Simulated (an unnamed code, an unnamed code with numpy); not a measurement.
# TiO2: deformation potentials from strained cells, part 2 of 2

What does a small strain do to the gap and valleys of TiO2? The cell was relaxed beforehand at this level; its volume lies 4.0 % under that of the starting entry.

unnamed code; DFT PBEsol, scalar-relativistic, plane waves, PAW; PAW set soft_1.

So far. Step 5 (Strained cell: uniform, -0.5 %): The pressure is 1.59 GPa.

### 8. Strained cell: along z, +0.5 % (continued)

From the run's Fermi level; bands 1 to 48 are filled. Levels at the listed points:

| k1 | k2 | k3 | band 46 (eV) | band 47 (eV) | band 48 (eV) | band 49 (eV) | band 50 (eV) | band 51 (eV) |
| --- | --- | --- | --- | --- | --- | --- | --- | --- |
| 0 | 0 | 0 | -1.751 | -1.751 | -1.71 | 1.295 | 1.295 | 1.976 |
| 0 | 0 | 0.5 | -1.924 | -1.696 | -1.254 | 1.574 | 1.732 | 1.927 |
| 0 | 0.5 | 0 | -1.924 | -1.696 | -1.254 | 1.574 | 1.732 | 1.927 |
| 0.5 | 0 | 0 | -1.924 | -1.696 | -1.254 | 1.574 | 1.732 | 1.927 |

### 9. Strained cell: along z, -0.5 %

The cell differs from the one that the last finished run ended in (a 5.835 → 5.797 Å, b 5.835 → 5.797 Å, c 5.835 → 5.797 Å, α 61.2 → 61.6°, β 61.2 → 61.6°, γ 61.2 → 61.6°).

input.yaml reads:

```yaml
crystal:
  lattice:
    - [2.9704170982, 1.7149711112, 4.6737282071]
    - [-2.9704170982, 1.7149711112, 4.6737282071]
    - [0.0, -3.4299422225, 4.6737282071]
  atoms:
    - { symbol: Ti, position: [0.2426832949, 0.2426832949, 0.2426832949] }
    - { symbol: Ti, position: [0.0993204045, 0.6309695223, 0.6309695223] }
    - { symbol: Ti, position: [0.6309695223, 0.0993204045, 0.6309695223] }
    - { symbol: Ti, position: [0.6309695223, 0.6309695223, 0.0993204045] }
    - { symbol: O, position: [0.3663576936, 0.3663576936, 0.8689974388] }
    - { symbol: O, position: [0.3663576936, 0.8689974388, 0.3663576936] }
    - { symbol: O, position: [0.8689974388, 0.3663576936, 0.3663576936] }
    - { symbol: O, position: [0.3819600066, 0.3819600066, 0.3819600066] }
    - { symbol: O, position: [0.8650902843, 0.8650902843, 0.8650902843] }
    - { symbol: O, position: [0.4214949511, 0.874175094, 0.874175094] }
    - { symbol: O, position: [0.874175094, 0.4214949511, 0.874175094] }
    - { symbol: O, position: [0.874175094, 0.874175094, 0.4214949511] }
kpoints:
  mp_grid: { grid: [3, 3, 3] }
hamiltonian:
  xc: pbesol
  pseudopotentials: { kind: paw, paw: { folder: soft_1 }, xc_functional: pbe }
scf:
  occupations: { method: gaussian, width: 0.01 }
  n_extra_bands: 12
output:
  forces: true
  stress: true
  eigenvalues: true
  eigenstates:
    kpoints: [[0.0, 0.0, 0.0], [0.0, 0.0, 0.5], [0.0, 0.5, 0.0], [0.5, 0.0, 0.0]]
  write_potential: true
  volumetric_format: npy
basis:
  ecutwfc: 600.0
relax:
  adjacent_minimum: "off"
  f_tol: 0.002
  max_steps: 30
```

Launch:

```console
$ dft run input.yaml --threads 4 --pin off --max-ram 16384MiB --backend cpu --events-out ev --progress --plain --runs-dir out
```

Elapsed: 21 s, on 4 threads of Arm Neoverse V1, shared host; peak memory 0.64 GiB; 80 s of CPU time.

From the run's Fermi level; bands 1 to 48 are filled. Levels at the listed points:

| k1 | k2 | k3 | band 46 (eV) | band 47 (eV) | band 48 (eV) | band 49 (eV) | band 50 (eV) | band 51 (eV) |
| --- | --- | --- | --- | --- | --- | --- | --- | --- |
| 0 | 0 | 0 | -1.746 | -1.746 | -1.665 | 1.28 | 1.28 | 1.984 |
| 0 | 0 | 0.5 | -1.914 | -1.699 | -1.234 | 1.577 | 1.725 | 1.931 |
| 0 | 0.5 | 0 | -1.914 | -1.699 | -1.234 | 1.577 | 1.725 | 1.931 |
| 0.5 | 0 | 0 | -1.914 | -1.699 | -1.234 | 1.577 | 1.725 | 1.931 |

### 10. Deformation potentials

Levels of different cells share no zero. Differences between bands need none; single edges are taken against the potential at the nuclei and a deep semicore band.

This step: DFT PBEsol, scalar-relativistic, plane waves, PAW; PAW set soft_1 (unnamed code with numpy post-processing).

Numbers from this step:

```
modulus for uniform scaling (Voigt)     : 102.3 GPa
conduction volume potential             : 2.622 eV, from the deepest semicore band
valence volume potential                : 1.292 eV, from the deepest semicore band
longitudinal constants                  : 220.5, 220.5, 90.5 GPa, along x, y and z of the run's Cartesian frame, ions relaxed
effective acoustic potentials           : 2.64, 2.44 eV, electrons and holes, as the scattering model takes them: the volume part, with a shear part where a uniaxial potential or b and d were obtained; below cubic symmetry the r.m.s. over the strain directions that were run, each counted once
bulk modulus                            : 81.3 GPa
volume deformation potential of the gap : 1.33 eV, dE_gap/dlnV
pressure coefficient of the gap         : -31.7 meV/GPa
```

Central differences at +-0.005; hydro per unit volume strain; mean over a degenerate set; potential at the nuclei: smooth potential under a Gaussian of 0.2 Å, mean over atoms; neither reference gives absolute potentials. Deformation, by row:

| strain | band | point | kx (Å⁻¹) | ky (Å⁻¹) | kz (Å⁻¹) | dE/d(strain), from the electrostatic potential at the nuclei (eV) | the same from the deepest semicore band (eV) | lowest branch less the mean (eV) | highest branch less the mean (eV) |
| --- | --- | --- | --- | --- | --- | --- | --- | --- | --- |
| hydro | conduction | Γ | 0 | 0 | 0 | 1.406 | 2.622 | 0 | 0 |
| hydro | valence | L | 0 | 0.611 | -0.223 | 0.076 | 1.292 | - | - |
| xx | conduction | Γ | 0 | 0 | 0 | 1.451 | 3.185 | -1.224 | 1.224 |
| xx | valence | L | 0 | 0.611 | -0.223 | 1.644 | 3.377 | - | - |
| xx | valence | L | 0.529 | -0.305 | -0.223 | 0.896 | 2.629 | - | - |
| zz | conduction | Γ | 0 | 0 | 0 | 1.327 | 1.529 | 0 | 0 |
| zz | valence | L | 0 | 0.611 | -0.223 | -2.075 | -1.874 | - | - |

One per cent more volume, by uniform scaling, moves the gap of 2.53 eV by +13 meV.

### 11. What came out

```yaml
modulus_for_uniform_scaling_voigt: 102.3 GPa
conduction_volume_potential: 2.622 eV, from the deepest semicore band
valence_volume_potential: 1.292 eV, from the deepest semicore band
longitudinal_constants: 220.5, 220.5, 90.5 GPa, along x, y and z of the run's Cartesian frame, ions relaxed
effective_acoustic_potentials: 2.64, 2.44 eV, electrons and holes, as the scattering model takes them: the volume part, with a shear part where a uniaxial potential or b and d were obtained; below cubic symmetry the r.m.s. over the strain directions that were run, each counted once
bulk_modulus: 81.3 GPa
volume_deformation_potential_of_the_gap: 1.33 eV, dE_gap/dlnV
pressure_coefficient_of_the_gap: -31.7 meV/GPa
```

In words: The gap changes by 1.33 eV per unit of uniform volume strain, and by -32 meV per GPa of hydrostatic pressure. Uniform shrinking of the cell narrows the gap. Pressure strains the axes unevenly, the soft one most, so the pressure coefficient follows from the strain along each axis and is not the volume potential over the bulk modulus. Differences between bands need no reference. Shifts of a single edge depend on the reference, and neither one used here is absolute. A zone-centre mode is imaginary: this structure is unstable and would distort. The PAW files were made for PBE, whichever functional acts on the valence electrons. Below cubic symmetry pressure strains the axes unequally, so the pressure coefficient is built from the potentials along the axes and differs from −a/B.

[Launcher and loader lines and one remark on files are left out of these logs.]

[Logs are printed without paths, hosts, clocks, repeated set-up lines and the standing remarks that a program may print on its own settings, such as how far it seeks lower states.]

[Hosts, paths, dates, database ids (printed as entryN), source tags and the programs' standing remarks are cut or masked in the printed files.]
